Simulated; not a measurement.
# Monolayer H-WTe2: surface electronic structure, part 3 of 3

Wanted: the bands by layer, the work function or ionisation potential, and valence spectra of monolayer H-WTe2.

DFT, PBEsol, plane-wave PAW, default files, scalar-relativistic (the session's first sound run).

So far, gap on the k-mesh (eV): step 3 (relaxing the atoms) 0.990.

### 4. Bands by layer (continued)

Window up to 5.5 eV. Shell moments, by row:

```
element  shell  occupied states an atom  centre of occupied part (eV)  rms width of occupied part (eV)  centre up to the window's top (eV)  rms width up to the window's top (eV)
     Te     5s                    1.818                        -10.29                            2.611                              -9.435                                  4.165
     Te     5p                     4.07                        -3.063                            1.943                              -1.336                                   3.23
      W     6s                   0.6627                        -7.564                            4.059                              -1.563                                  6.413
      W    6p*                      0.3                        -3.006                             2.78                               3.468                                  2.844
      W     5d                    5.252                        -2.683                            2.488                             -0.3517                                  3.208
```

Broadened DOS, unweighted empty DOS against E, zero at the valence-band maximum; read off at these points:

```
E (eV)  broadened DOS, unweighted empty DOS (states/eV/cell)
 -0.93                                                     0
 -0.63                                                     0
 -0.33                                                     0
 -0.13                                                     0
 -0.03                                                     0
  0.17                                                8.7e-5
  0.47                                               0.00437
  0.77                                                0.0633
  0.97                                                 0.254
  1.27                                                  1.27
  1.57                                                  3.11
  1.87                                                  4.02
  2.07                                                  3.89
  2.37                                                  3.47
  2.67                                                  2.51
  2.97                                                  1.73
  3.17                                                  1.66
  3.47                                                  2.20
  3.77                                                  2.83
  3.87                                                  2.91
  4.07                                                  2.69
  4.27                                                  2.27
  4.57                                                  1.60
  4.87                                                  1.43
```

The spectra weight each projected shell by its atomic cross section (Dirac–Hartree–Slater) and angular factor, for unpolarised light with the analyser at 54.7° from the beam. Broadening, on top of any smearing of the DOS itself: a Gaussian of 0.15 eV and a Lorentzian of 0.05 eV plus 0.03 times the binding energy (full widths), Fermi edge at 300 K. Each atom is damped by exp[−depth/(λ cos θ)], θ = 0° from the normal, λ from the universal curve. Curves are cut 10 eV under the photon energy, above any shell that the free atom's threshold puts out of reach, or at the lower edge of the window: 11.2 eV at 21.2 eV, 14.9 eV at 100 eV, 14.9 eV at 1253.6 eV, 14.9 eV at 1486.7 eV and 14.9 eV at 5414.7 eV. A star in tables and legends marks shells that hold the states left over by the projection (1.3 % of the filled ones), a stand-in for orbitals that the files don't project on. Dipole terms alone, which is rough above 3 keV; no background, satellites or final-state effects.

Share of each shell in the spectrum's area (%), by photon energy:

```
shell  21.2 eV  100 eV  1253.6 eV  1486.7 eV  5414.7 eV
Te 5s      0.2    21.9       18.9       19.1       28.7
Te 5p     28.1    23.5       31.9       31.8       33.6
 W 6s      0.0     0.8        1.0        1.0        1.8
 W 5d     71.5    53.2       47.8       47.7       35.5
```

Cross sections used, in Mb an electron:

```
shell  21.2 eV  100 eV  1253.6 eV  1486.7 eV  5414.7 eV
Te 5s    0.034   0.042     0.0011     8.4e-4     7.4e-5
Te 5p      1.4   0.020     8.5e-4     6.2e-4     3.9e-5
 W 6s    0.033  0.0091     3.2e-4     2.4e-4     2.6e-5
 W 5d      5.5   0.074     0.0020     0.0015     6.4e-5
```

Regions along c: top from 10.6 to 15.1 Å, middle from 8.4 to 10.2 Å.

States with weight above 0.08 nearest the zero at K of the zone, within the window kept, -5.9 to 3.9 eV (levels that the program groups as degenerate share a row):

```
E (eV)  weight, total  weight, top  weight, middle
 -5.00           1.00         0.28            0.19
 -4.74           1.00         0.24            0.29
 -4.08           1.00         0.27            0.27
 -3.20           1.00         0.25            0.45
 -3.13           1.00         0.38            0.07
 -1.79           1.00         0.26            0.36
  0.00           1.00         0.10            0.76
  0.99           1.00         0.02            0.85
  2.21           1.00         0.24            0.47
  2.88           1.00         0.09            0.72
```

States with weight above 0.08 nearest the zero at Γ of the zone, within the window kept, -5.9 to 3.9 eV (levels that the program groups as degenerate share a row):

```
E (eV)  weight, total  weight, top  weight, middle
 -5.56           1.00         0.23            0.48
 -1.92           2.00         0.16            1.46
 -1.83           1.00         0.32            0.18
 -0.97           2.00         0.23            1.13
 -0.41           1.00         0.17            0.46
  3.08           2.00         0.59            0.52
  3.40           2.00         0.63            0.54
```

States with weight above 0.08 nearest the zero at M of the zone, within the window kept, -5.9 to 3.9 eV (levels that the program groups as degenerate share a row):

```
E (eV)  weight, total  weight, top  weight, middle
 -4.72           1.00         0.34            0.14
 -3.61           1.00         0.22            0.49
 -2.51           1.00         0.18            0.43
 -1.69           1.00         0.29            0.30
 -0.95           1.00         0.14            0.58
 -0.59           1.00         0.29            0.22
  1.70           1.00         0.04            0.88
  2.03           1.00         0.04            0.83
  2.96           1.00         0.27            0.36
  3.51           1.00         0.21            0.41
```

The largest force component on a free atom is 0.059 eV/Å, a little over the usual target of 0.03 eV/Å.

### 5. With spin–orbit coupling

This step: DFT, PBEsol, plane-wave PAW, default files, with spin-orbit coupling.

Spin–orbit coupling splits and shifts levels of heavy atoms, so the bands are solved again with spinors.

The input, input.yaml:

```yaml
crystal:
  lattice:
    - [3.5609914509, -3.0e-10, 0.0]
    - [-1.7804957252, 3.0839090593, 0.0]
    - [0.0, 0.0, 18.5855911033]
  atoms:
    - { symbol: Te, position: [0.3333333333, 0.6666666667, 0.595830715] }
    - { symbol: W, position: [0.6666666667, 0.3333333333, 0.5000412037] }
    - { symbol: Te, position: [0.3333333333, 0.6666666667, 0.4042246174] }
kpoints:
  mp_grid: { grid: [12, 12, 1] }
  band_path:
    path:
      - [0.3333333333333, 0.3333333333333, 0.0]
      - [0.0, 0.0, 0.0]
      - [0.5, 0.0, 0.0]
      - [0.3333333333333, 0.3333333333333, 0.0]
    npoints: 20
scf:
  occupations: { method: fermi_dirac, width: 0.02 }
  n_extra_bands: 16
hamiltonian:
  xc: pbesol
  pseudopotentials: { kind: paw_fr }
output:
  forces: true
  write_potential: true
  volumetric_format: []
  fatbands: true
magnetization:
  noncollinear: true
  spin_orbit: true
```

Command:

```bash
dft run input.yaml --threads 2 --pin off --max-ram 4096MiB --backend cpu --events-out ev --progress --plain --runs-dir out
```

Numbers of over 12 decimals in the logs are rounded to 6 here.

What it wrote:

```text
[...]
non-collinear run that drives no moment, with spin-orbit: no starting moment large enough to seed its density (crystal.atoms[].spin), no starting occupations that ask for one, no magnetisation constraint and no magnetic field, so the semilocal B_xc is pinned to zero
Crystal: 3 atoms, lattice volume = 204.103 Å³
Basis set: ecut = 420 eV, 3945 PW (Γ), exchange–correlation on 48×48×250 points (8 copies of the dense FFT grid, shifted against one another)
Bands: 62, of which v1, the nominal top of the filled ones, is band 46 counted from 1 (45 counted from 0)
Symmetry: 12 space group operations + 12 with time reversal
[...]
k-points: 19 of 144 (time reversal used)
Projection manifold: j_resolved (fully-relativistic pseudo-atomic orbitals)
[...]
SCF iter   1: F=—  HF=-24089.605978 eV  |F-HF|=—  |Δ(HF+E_count)|=         —  Δρ=1.80e-2  dr2=2.32e0  dr2_m=0.00e0 (ungated)  ethr=3.10e-3  |M|=0.00e0 ∫|m|=0.00e0 μB  |m|>n=0.0e0 m-floor=0.0e0 τ_xc=0.0e0  β_m=0.30  ⟨swp⟩=11.0  Hψ=6903  notcnv=0  defer=50
[...]
spin=Noncollinear: Resta preconditioning applied to the charge; magnetization (m_x, m_y, m_z) channels mix plain (no charge-response kernel on spin).
SCF iter   2: F=—  HF=-24089.273358 eV  |F-HF|=—  |Δ(HF+E_count)|=   3.33e-1  Δρ=1.30e-2  dr2=3.59e-1  dr2_m=0.00e0 (ungated)  ethr=3.10e-3  |M|=0.00e0 ∫|m|=0.00e0 μB  |m|>n=0.0e0 m-floor=0.0e0 τ_xc=0.0e0  β_m=0.34  ⟨swp⟩=2.7  Hψ=1571  notcnv=0  defer=182
[...]
SCF iter   9: F=-24089.166249 eV  HF=-24089.166249 eV  |F-HF|=6.09e-8  |Δ(HF+E_count)|=   1.03e-7  Δρ=2.15e-6  dr2=7.46e-8  dr2_m=0.00e0 (ungated)  ethr=2.17e-10  |M|=0.00e0 ∫|m|=0.00e0 μB  |m|>n=0.0e0 m-floor=0.0e0 τ_xc=0.0e0  ⟨swp⟩=22.4  Hψ=10901  notcnv=0
SCF 1 converged in 9 iterations: F = -24089.166249 eV  dr2 = 7.46e-8
[...]
SCF converged after 9 iterations
Magnetization: |M| = 0.0000 μB,  M = (+0.0000, +0.0000, +0.0000) μB
Absolute magnetization: 0.0000 μB (∫|m|)
  site 0: m = (+0.0000, +0.0000, +0.0000) μB, |m| = 0.0000 μB  (R = 1.12 Å)
  site 1: m = (+0.0000, +0.0000, +0.0000) μB, |m| = 0.0000 μB  (R = 1.12 Å)
  site 2: m = (+0.0000, +0.0000, +0.0000) μB, |m| = 0.0000 μB  (R = 1.12 Å)
Free energy (F): -24089.166249 eV
[...]
Internal energy: -24089.166249 eV  (E = F + TS)
E sigma→0 (E₀):  -24089.166249 eV
Fermi energy:    2.227930 eV
[...]
--- Forces (eV/Å), atoms counted from 1 ---
  atom   1  Te     0.00000000     0.00000000     0.06983991
  atom   2  W      0.00000000    -0.00000000     0.00000000
  atom   3  Te     0.00000000     0.00000000    -0.06983991
  max |Σ_I F_I| component: 2.31e-17 eV/Å
--- Band table (eV; the first three rows and the last of 19) ---
  k-point 0: bands = [... 42 lower, 0.8817, 0.8817, 1.3363, 1.3363, 4.3333, 4.3333, 4.7710, 4.7710, ... 12 higher]
  k-point 1: bands = [... 42 lower, 0.8170, 0.8170, 1.3070, 1.3070, 4.2031, 4.2031, 4.3890, 4.3890, ... 12 higher]
  k-point 2: bands = [... 42 lower, 0.6632, 0.6632, 1.1530, 1.1530, 3.6738, 3.6738, 3.9527, 3.9527, ... 12 higher]
  k-point 18: bands = [... 42 lower, -0.2508, -0.1750, 1.3946, 1.8878, 2.5703, 2.6135, 3.8342, 3.8389, ... 12 higher]
```

The job ended after 2.7 min (2 threads of Arm Neoverse V2, shared host; peak memory 1.1 GiB).

Numbers from this step:

```yaml
free_energy: -24089.1662 eV
fermi_energy: 2.228 eV
gap_by_band_count: 0.6825 eV
gap_on_the_path: 0.682 eV
ionisation_potential_upper_face: 4.535 eV
upper_vacuum_level_less_the_lowest_empty_level_kohn_sham_affinity: 3.853 eV
ionisation_potential_lower_face: 4.535 eV
```

The electronic bands at the labelled points (eV, zero at the Fermi level; v1 is the highest filled band, c1 the lowest empty one):

```
  point     v4     v3     v2     v1    c1    c2    c3    c4
      K  -2.48  -2.40  -0.83  -0.34  0.34  0.39  1.61  1.61
halfway  -1.86  -1.46  -1.29  -1.07  0.78  0.89  1.37  1.38
      Γ  -1.35  -1.35  -0.89  -0.89  2.10  2.10  2.54  2.54
halfway  -1.70  -1.70  -1.38  -1.38  1.08  1.08  1.61  1.61
      M  -1.60  -1.60  -1.11  -1.11  0.99  0.99  1.50  1.50
halfway  -2.30  -2.29  -1.11  -0.72  0.81  1.02  1.44  1.86
      K  -2.48  -2.40  -0.83  -0.34  0.34  0.39  1.61  1.61
```

The two runs compared:

```
                                                                quantity  this run  base run  difference
                                   ionisation potential, upper face (eV)    4.5355    4.8299      -0.294
upper vacuum level less the lowest empty level (Kohn–Sham affinity) (eV)    3.8535    3.8376      0.0159
```

The two runs differ clearly in the ionisation potential, upper face: 4.54 eV against 4.83 eV.

### 6. Core levels by total-energy differences

This step: DFT, PBEsol, plane-wave PAW, default files, scalar-relativistic.

System of this step: Te2W. The cell holds 12 atoms: 8 Te and 4 W. Its edges and angles: a = 7.122 Å, b = 7.122 Å, c = 18.586 Å, α = 90.0°, β = 90.0°, γ = 120.0°. It derives from Te2W. How the cell was made: sheets cut from a layered crystal; 1 sheet. Regions: L1, 4 atoms (4 Te); L2, 4 atoms (4 W); L3, 4 atoms (4 Te). Vacuum lies along c.

One site of each element is chosen, so the run gives levels and no shifts between sites. Each chosen atom gets a core hole in a self-consistent pass of its own, in a cell repeated 2×2×1 to part the hole from its images.

The input, input.yaml:

```yaml
crystal:
  lattice:
    - [7.1219829017, -6.0e-10, 0.0]
    - [-3.5609914504, 6.1678181185, 0.0]
    - [0.0, 0.0, 18.5855911033]
  atoms:
    - { symbol: Te, position: [0.1666666667, 0.3333333333, 0.595830715] }
    - { symbol: Te, position: [0.1666666667, 0.8333333333, 0.595830715] }
    - { symbol: Te, position: [0.6666666667, 0.3333333333, 0.595830715] }
    - { symbol: Te, position: [0.6666666667, 0.8333333333, 0.595830715] }
    - { symbol: W, position: [0.3333333333, 0.1666666667, 0.5000412037] }
    - { symbol: W, position: [0.3333333333, 0.6666666667, 0.5000412037] }
    - { symbol: W, position: [0.8333333333, 0.1666666667, 0.5000412037] }
    - { symbol: W, position: [0.8333333333, 0.6666666667, 0.5000412037] }
    - { symbol: Te, position: [0.1666666667, 0.3333333333, 0.4042246174] }
    - { symbol: Te, position: [0.1666666667, 0.8333333333, 0.4042246174] }
    - { symbol: Te, position: [0.6666666667, 0.3333333333, 0.4042246174] }
    - { symbol: Te, position: [0.6666666667, 0.8333333333, 0.4042246174] }
kpoints:
  mp_grid: { grid: [3, 3, 1] }
scf:
  occupations: { method: fermi_dirac, width: 0.02 }
  n_extra_bands: 8
hamiltonian:
  xc: pbesol
  pseudopotentials: { kind: paw }
output:
  forces: true
  write_potential: true
  volumetric_format: []
  core_levels:
    shells: { Te: "3d", W: "4f" }
    counted_from: conduction_bottom
    add_spin: false
```

What it wrote:

```text
[...]
Crystal: 12 atoms, lattice volume = 816.411 Å³
Basis set: ecut = 420 eV, 15933 PW (Γ), exchange–correlation on 96×96×250 points (8 copies of the dense FFT grid, shifted against one another)
Bands: 100, of which v1, the nominal top of the filled ones, is band 92 counted from 1 (91 counted from 0)
Symmetry: 48 space group operations
[...]
k-points: 3 of 9 (time reversal used)
[...]
SCF iter   1: F=—  HF=-96238.987238 eV  |F-HF|=—  |Δ(HF+E_count)|=         —  Δρ=3.03e-3  dr2=5.78e-2  ethr=1.77e-3  ⟨swp⟩=8.0  Hψ=1258  notcnv=0
[...]
SCF iter   7: F=-96239.002552 eV  HF=-96239.002551 eV  |F-HF|=2.01e-7  |Δ(HF+E_count)|=   2.32e-6  Δρ=3.01e-6  dr2=9.93e-8  ethr=5.43e-11  ⟨swp⟩=15.3  Hψ=2756  notcnv=0
SCF 1 converged in 7 iterations: F = -96239.002552 eV  dr2 = 9.93e-8
[...]
── core hole 1/2: 3d of Te 0 ──
── 3d of Te 0: 573.137 eV over the cell without the hole, in 10 iterations ──
── core hole 2/2: 4f of W 4 ──
── 4f of W 4: 33.038 eV over the cell without the hole, in 11 iterations ──
SCF converged after 7 iterations
Free energy (F): -96239.002552 eV
[...]
Internal energy: -96239.002552 eV  (E = F + TS)
E sigma→0 (E₀):  -96239.002552 eV
Fermi energy:    2.094799 eV
[...]
--- Forces (eV/Å), atoms counted from 1 ---
  atom   1  Te    -0.00000000    -0.00000000     0.06542988
  atom   2  Te    -0.00000000    -0.00000000     0.06542988
  atom   3  Te    -0.00000000    -0.00000000     0.06542988
  atom   4  Te    -0.00000000    -0.00000000     0.06542988
  atom   5  W      0.00000000     0.00000000    -0.00000000
  atom   6  W      0.00000000     0.00000000    -0.00000000
  atom   7  W      0.00000000     0.00000000    -0.00000000
  atom   8  W      0.00000000     0.00000000     0.00000000
  atom   9  Te    -0.00000000    -0.00000000    -0.06542988
  atom  10  Te    -0.00000000    -0.00000000    -0.06542988
  atom  11  Te    -0.00000000    -0.00000000    -0.06542988
  atom  12  Te    -0.00000000    -0.00000000    -0.06542988
  max |Σ_I F_I| component: 3.70e-17 eV/Å
--- Band table (eV) ---
  k-point 0: bands = [... 88 lower, 1.0123, 1.0123, 1.0123, 1.1895, 3.2955, 3.2955, 3.2955, 3.6281, ... 4 higher]
  k-point 1: bands = [... 88 lower, 0.6714, 1.0474, 1.1814, 1.1814, 3.2598, 3.2598, 3.2997, 3.5084, ... 4 higher]
  k-point 2: bands = [... 88 lower, 0.9561, 0.9561, 0.9561, 1.5999, 2.5897, 3.0421, 3.0421, 3.0421, ... 4 higher]
--- Core levels from the conduction bottom, as differences alone (as output.core_levels.counted_from types it; a hole's nearest image at 7.1 Å) ---
  the holes have no spin, as output.core_levels.add_spin types it
  atom         alike  shell      binding/eV   shift/eV difference/eV images/eV   SCF
  Te 0             8     3d               –     +0.000       573.137         –    10
  W 4              4     4f               –     +0.000        33.038         –    11
  the dataset of Te with a 3d hole: scattering error 0.004 eV; free atom: scalar-relativistic, large and small components
  the two lines of Te's 3d: 3d3/2 +6.212 eV and 3d5/2 -4.142 eV off its levels, 2 : 3 in strength
  the dataset of W with a 4f hole: scattering error 0.074 eV; outside its bounds: its channels together can move a line by 0.076 eV; free atom: scalar-relativistic, large and small components
  the two lines of W's 4f: 4f5/2 +1.218 eV and 4f7/2 -0.914 eV off its levels, 3 : 4 in strength
```

Wall time 48 s (2 threads); peak memory 1.3 GiB; 94 s of CPU time.

Numbers from this step:

* free energy: -96239.0026 eV
* Fermi energy: 2.095 eV
* symmetry operations: 48
* gap on the k-mesh: 0.9898 eV
* ionisation potential, upper face: 4.829 eV
* upper vacuum level less the lowest empty level (Kohn–Sham affinity): 3.839 eV
* ionisation potential, lower face: 4.829 eV

Levels are total-energy differences with one electron taken from the core. The electron stays in the lowest empty state, so these are excitation energies, not binding energies. The hole's nearest image is 7.1 Å away, and the holes carry no spin, so absolute levels are rough.

```
atom   region  shell  level (eV)  shift (eV)     j lines (eV)                 doubts
 Te1  layer 1     3d      573.14           -  579.35 / 569.00                      -
  W5  layer 2     4f       33.04           -    34.26 / 32.12  dataset error 0.07 eV
```

Levels of p, d and f shells are means over their two j lines, weighted by degeneracy; the splitting comes from the atom's own solve. 

### 7. Summary of results

```
ionisation potential          : 4.83 eV
electron affinity (Kohn–Sham) : 3.84 eV
```

**Reading.** The valence top of monolayer H-WTe2 lies 4.83 eV below the vacuum and the lowest empty level 3.84 eV without spin–orbit coupling (4.54 and 3.85 eV with it). The gap on the path is direct at K; with spin–orbit coupling it is direct at K, 0.68 eV. At 21.2 eV the valence spectrum has its highest listed peaks within 10.8 eV at 0.6 eV (W 5d), 1.6 eV (W 5d), 2.5 eV (W 5d), 3.6 eV (W 5d) and 4.7 eV (W 5d). At 1486.7 eV the valence spectrum has its highest listed peaks within 13 eV at 0.6 eV (W 5d), 1.6 eV (W 5d), 2.5 eV (W 5d), 3.6 eV (mixed, W 5d leading) and 4.7 eV (Te 5p). The shell named is the one with most of the intensity, cross sections included, not always the one with most states there. In the main run, from 1486.7 eV towards hard X-rays the Te 5s share grows by 10 points, as its cross section falls more slowly with photon energy than those of the shells it gains on. With spin-orbit coupling on, the gap goes from 0.99 to 0.68 eV. The structure comes from a computed Materials Project entry, not from a measurement. This polytype is metastable: WTe2 sheets take the distorted T′ form. The in-plane lattice is the parent's, not this functional's own, and band edges are sensitive to such strain. Where the run itself named no band edges, the ionisation potential and affinity are read from the edges along the path. The affinity uses the Kohn–Sham gap, which is too small, so the true affinity is lower and the true ionisation potential usually higher.

[Logs are printed without paths, hosts, clocks, repeated set-up lines and the standing remarks that a program may print on its own settings, such as how far it seeks lower states.]

[Hosts, paths, dates, database ids (printed as entryN), source tags and the programs' standing remarks are cut or masked in the printed files.]

[Maps of the electrostatic potential energy from the program leave out the sawtooth potential of an applied field or a dipole correction, so their vacuum need not be flat; work functions include it.]
